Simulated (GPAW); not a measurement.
Consider LiPF6 (R-3).

```xyz
8
Lattice="2.4013 1.3864 4.1538 -2.4013 1.3864 4.1538 0.0000 -2.7727 4.1538" Properties=species:S:1:pos:R:3 pbc="T T T"
P     0.0000    0.0000    0.0000
F     0.5022   -1.5523    5.0858
F     1.0933    1.2111    5.0858
F    -1.5955    0.3412    5.0858
F    -1.0933   -1.2111    7.3755
F     1.5955   -0.3412    7.3755
F    -0.5022    1.5523    7.3755
Li    0.0000    0.0000    6.2307
```

Absorber: atom 2, with 1 P at 1.62 Å and 1 Li at 1.99 Å (bent, 147°, site symmetry 1). Method: GPAW, LDA, full core hole (charged cell), 8-atom cell with 4.8 Å between holes, 6×6×6 k points, dipole transitions, Gaussian full width 0.9 eV up to 4 eV, rising linearly to 3.5 eV at 25 eV.

What does the F K edge look like?

Main maxima up to 24 eV above the zero (height): 0.9 eV (3.14), 6.1 eV (2.26), 9.2 eV (2.02) and 16.1 eV (0.45). A K edge sees empty p states on the absorber. The total-energy difference plus the lowest empty eigenvalue puts the zero at 692.27 eV. One term is added: -9.89 eV, since the hole is spin-paired here and a spin-polarised one costs that much less in the free atom (computed apart). The photon energy is then 682.38 eV. The functional and the charged cell's background leave an error in such absolute values: in the free atom LDA prices this hole 4.7 eV below PBE (computed apart), and PBE is itself good to a few eV.

The F K spectrum (energy from the lowest empty level; intensity scaled to a mean of 1 over the first 20 eV; polarised curves are means over the symmetry-equivalent atoms):

```
E (eV)  isotropic  ε ⊥ c  ε ∥ c
  -2.0       0.00   0.00   0.00
  -1.5       0.00   0.00   0.00
  -1.0       0.00   0.00   0.00
  -0.5       0.04   0.04   0.04
   0.0       0.48   0.49   0.46
   0.5       2.14   2.16   2.09
   1.0       3.02   3.03   3.01
   1.5       1.05   1.05   1.06
   2.0       0.08   0.08   0.08
   2.5       0.00   0.00   0.00
   3.0       0.01   0.01   0.01
   3.5       0.19   0.19   0.20
   4.0       0.86   0.82   0.92
   4.5       1.36   1.34   1.41
   5.0       1.66   1.73   1.53
   5.5       2.06   2.15   1.89
   6.0       2.26   2.32   2.14
   6.5       2.15   2.21   2.04
   7.0       1.82   1.87   1.72
   7.5       1.62   1.68   1.52
   8.0       1.70   1.74   1.62
   8.5       1.88   1.88   1.90
   9.0       2.01   1.93   2.15
   9.5       1.98   1.87   2.21
  10.0       1.78   1.65   2.04
  10.5       1.43   1.30   1.68
  11.0       1.03   0.93   1.24
  11.5       0.71   0.63   0.86
  12.0       0.51   0.46   0.61
  12.5       0.42   0.39   0.48
  13.0       0.37   0.37   0.39
  13.5       0.36   0.37   0.34
  14.0       0.36   0.39   0.31
  14.5       0.39   0.43   0.30
  15.0       0.41   0.47   0.30
  15.5       0.44   0.50   0.32
  16.0       0.45   0.51   0.33
  16.5       0.44   0.49   0.34
  17.0       0.42   0.46   0.34
  17.5       0.39   0.42   0.33
  18.0       0.37   0.40   0.32
  18.5       0.37   0.39   0.33
  19.0       0.39   0.40   0.37
  19.5       0.43   0.43   0.43
  20.0       0.48   0.46   0.50
  20.5       0.53   0.51   0.57
  21.0       0.59   0.57   0.64
  21.5       0.65   0.63   0.69
  22.0       0.71   0.70   0.73
  22.5       0.78   0.78   0.77
  23.0       0.82   0.84   0.80
  23.5       0.86   0.88   0.82
  24.0       0.87   0.90   0.82
  24.5       0.87   0.90   0.82
  25.0       0.87   0.90   0.81
  25.5       0.87   0.91   0.81
  26.0       0.89   0.93   0.82
  26.5       0.93   0.96   0.85
  27.0       0.96   1.00   0.89
  27.5       1.00   1.04   0.92
  28.0       1.03   1.06   0.96
  28.5       1.03   1.05   0.99
  29.0       1.03   1.03   1.02
  29.5       1.01   0.99   1.04
  30.0       0.98   0.94   1.06
  30.5       0.95   0.90   1.07
  31.0       0.93   0.86   1.06
  31.5       0.90   0.83   1.04
```

The holes are only 4.8 Å apart, so the shape is probably not converged with cell size; no larger cell was run here. The mesh is coarse (0.30 Å⁻¹ between points), so small maxima may be mesh ripples. Lifetime broadening is put in by hand, and intensities beyond about 20 eV depend on it and on the partial waves. The structure is a computed Materials Project entry and may be a hypothetical form.

What the underlying runs cost (GPAW, LDA, LiPF6, 8 atoms, cutoff 500 eV), all on 4 MPI ranks of Intel Xeon 6975P-C (Granite Rapids), shared host:

| run | k-mesh | spectrum's k-mesh | empty bands | core hole | wall time |
| --- | --- | --- | --- | --- | --- |
| SCF | 6×6×6 | – | – | – | 27 s |
| core-level spectrum | 5×5×5 | 6×6×6 | 53 | FCH | 45 s |

[Banner, clock and machine lines of the logs are left out without a mark of their own.]

[Logs are printed without paths, hosts, clocks, repeated set-up lines and the standing remarks that a program may print on its own settings, such as how far it seeks lower states.]

[Hosts, paths, dates, database ids (printed as entryN), source tags and the programs' standing remarks are cut or masked in the printed files.]

[Lists of maxima count a maximum above −3 eV only where it reaches 4 % of the highest in the window and stands out from its surroundings by 2 % of it (1.5 % where it reaches 55 %); shoulders and weaker maxima are passed over, and of the rest the first, up to two pre-edge ones and the few strongest are named.]
